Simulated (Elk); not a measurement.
# Does EuAl2Si2 carry moments in Elk?

Wanted: the moments of EuAl2Si2 and the energy gained by spin polarisation.

Program: Elk 11.2.3 (patched build). Level of theory: PBE; all-electron APW+lo, Dirac cores, scalar-relativistic bands. Results are calculated unless marked as measured.

This is a report of a sequence of runs, with most program output left out.

**1. Set-up**

Symmetry: P-3m1, No. 164, trigonal system. The conventional cell has a = 4.181 Å, b = 4.181 Å, c = 7.259 Å, α = 90.00°, β = 90.00°, γ = 120.00°. Nearest to Eu lie 6 Si at 3.07 Å. Al has 4 Si at 2.54 to 2.67 Å nearest. Nearest to Si lie 4 Al at 2.54 to 2.67 Å and 3 Eu at 3.07 Å. Farther neighbours are not listed.

**2. Start 1: ferro +**

Parallel moments need no larger cell; this start tests for a ferromagnetic state only.

Moments are seeded by fields in the spheres (the last three columns under atoms), set against the wanted direction and reduced each loop.

elk.in reads:

```
tasks
  0
  33
  73

xctype
  20

reducebf
  0.6

epsengy
  1e-05

maxscl
  100

rgkmax
  7.0

nempty
  12

swidth
  0.003

lmaxi
  3

spinpol
  .true.

sppath
  './'

avec
  7.90094492706 0.00000000000 0.00000000000
  -3.95047246353 6.84241902069 0.00000000000
  0.00000000000 0.00000000000 13.71752193866

atoms
  3
  'Eu.in'
  1
  0.0000000000 0.0000000000 0.0000000000   0.000000 0.000000 -0.500000
  'Al.in'
  2
  0.3333333333 0.6666666667 0.6298000000   0.000000 0.000000 0.000000
  0.6666666667 0.3333333333 0.3702000000   0.000000 0.000000 0.000000
  'Si.in'
  2
  0.3333333333 0.6666666667 0.2617000000   0.000000 0.000000 0.000000
  0.6666666667 0.3333333333 0.7383000000   0.000000 0.000000 0.000000

ngridk
  8 8 4

plot3d
  0 0 0
  1 0 0
  0 1 0
  0 0 1
  21 21 37
```

Started as:

```bash
$ OMP_NUM_THREADS=2 elk
```

Elapsed: 7.5 min, on 2 threads of Arm Neoverse V2, shared host; peak memory 0.33 GiB; 15 min of CPU time.

Spin moment in the muffin-tin sphere by atom:

```csv
atom,spin moment in the muffin-tin sphere (μB)
Eu1,6.76
Al2,-0.01
Al3,-0.01
Si4,-0.03
Si5,-0.03
```

Numbers from this step:

| Property | Result |
| --- | --- |
| density of states at the Fermi level | 1.870 states/eV/cell |
| moment between the spheres | 0.2001 μB |
| magnetization | 6.884 μB |
| final state | ferromagnetic |

After 25 cycles the largest moment stands at 6.76 μB.

**3. Start 2: no spin polarisation**

A run without seeds gives the energy of the state without moments.

Changes to elk.in since step 2:

```diff
@@ -2,4 +2,2 @@
   0
-  33
-  73
 
@@ -7,5 +5,2 @@
   20
-
-reducebf
-  0.6
 
@@ -29,5 +24,2 @@
 
-spinpol
-  .true.
-
 sppath
@@ -44,3 +36,3 @@
   1
-  0.0000000000 0.0000000000 0.0000000000   0.000000 0.000000 -0.500000
+  0.0000000000 0.0000000000 0.0000000000   0.000000 0.000000 0.000000
   'Al.in'
@@ -56,8 +48 @@
   8 8 4
-
-plot3d
-  0 0 0
-  1 0 0
-  0 1 0
-  0 0 1
-  21 21 37
```

Started as:

```bash
$ OMP_NUM_THREADS=2 elk
```

Elapsed: 80 s, on 2 threads; peak memory 0.16 GiB; 2.5 min of CPU time.

This step gave:

```yaml
density_of_states_at_the_fermi_level: 37.49 states/eV/cell
final_state: non-magnetic (no spin polarisation)
```

It lies 6700 meV a seeded atom over the first start.

**4. Ranking**

These are free energies at a smearing of 0.0816 eV, so its entropy term is in the differences. They are divided by the number of seeded atoms, so that cells of unlike size compare.

Orders:

```csv
start,final state,typed order kept,energy over the lowest (meV a seeded atom),largest sphere moment (μB),net moment (μB a primitive cell),DOS at the Fermi level (states/eV a primitive cell),mesh matched,CPU time (s)
ferro +,ferromagnetic,yes,0,6.763,6.884,1.87,yes,875.7
no spin polarisation,non-magnetic,-,6700,0,0,37.49,yes,149.7
```

**5. Orbital moments**

Orbital moments arise only with spin–orbit coupling, and measured moments hold them.

The run goes on from the saved lowest state, with the moments along the z axis of the cell.

Changes to elk.in since step 3:

```diff
@@ -1,3 +1,4 @@
 tasks
-  0
+  1
+  15
 
@@ -5,2 +6,5 @@
   20
+
+reducebf
+  0.6
 
@@ -24,2 +28,11 @@
 
+spinpol
+  .true.
+
+spinorb
+  .true.
+
+cmagz
+  .true.
+
 sppath
@@ -36,3 +49,3 @@
   1
-  0.0000000000 0.0000000000 0.0000000000   0.000000 0.000000 0.000000
+  0.0000000000 0.0000000000 0.0000000000   0.000000 0.000000 -0.000500
   'Al.in'
```

Started as:

```bash
$ OMP_NUM_THREADS=2 elk
```

Elapsed: 8.8 min, on 2 threads; peak memory 0.32 GiB; 17 min of CPU time.

Spin moment in the muffin-tin sphere by atom:

```csv
atom,spin moment in the muffin-tin sphere (μB)
Eu1,6.71
Al2,-0.01
Al3,-0.01
Si4,-0.03
Si5,-0.03
```

This step gave:

| Quantity | Value |
| --- | --- |
| density of states at the Fermi level | 2.081 states/eV/cell |
| moment between the spheres | 0.1927 μB |
| magnetization | 6.830 μB |
| final state | ferromagnetic |

Orbital moment <L> in the sphere by atom:

```csv
atom,x (μB),y (μB),z (μB),size
Eu1,0.000,0.000,-0.316,0.316
Al2,0.000,0.000,0.000,0.000
Al3,0.000,0.000,0.000,0.000
Si4,0.000,0.000,0.001,0.001
Si5,0.000,0.000,0.001,0.001
```

**6. Summary of results**

```json
{"lower run": "with moments", "largest site moment": "6.76 μB", "energy gained by spin polarisation": "6700 meV a seeded atom", "with spin–orbit coupling: largest spin moment and its orbital moment": "6.71 and -0.316 μB"}
```

**Reading.** The crystal holds moments, up to 6.76 μB, and gains 6700 meV a seeded atom by them. The shell is near half filling, so the orbital moment is small beside the spin. A half-filled f shell should have none: without a U, f states near the Fermi level give this artefact. No antiferromagnetic order was tried, so the session says nothing on how the moments order. The f shell is half filled, so the spin-only picture is fair. Without a U the functional spreads the 4f electrons too much, so the state and its energies are unreliable.

[Logs and program files are shortened in this print: banners, set-up blocks, solver, clock and traceback lines can be left out without a mark of their own.]

[Logs are printed without paths, hosts, clocks, repeated set-up lines and the standing remarks that a program may print on its own settings, such as how far it seeks lower states.]

[Hosts, paths, dates, database ids (printed as entryN), source tags and the programs' standing remarks are cut or masked in the printed files.]

[Where a cell is said to come from a database of computed structures, the database is the Materials Project.]
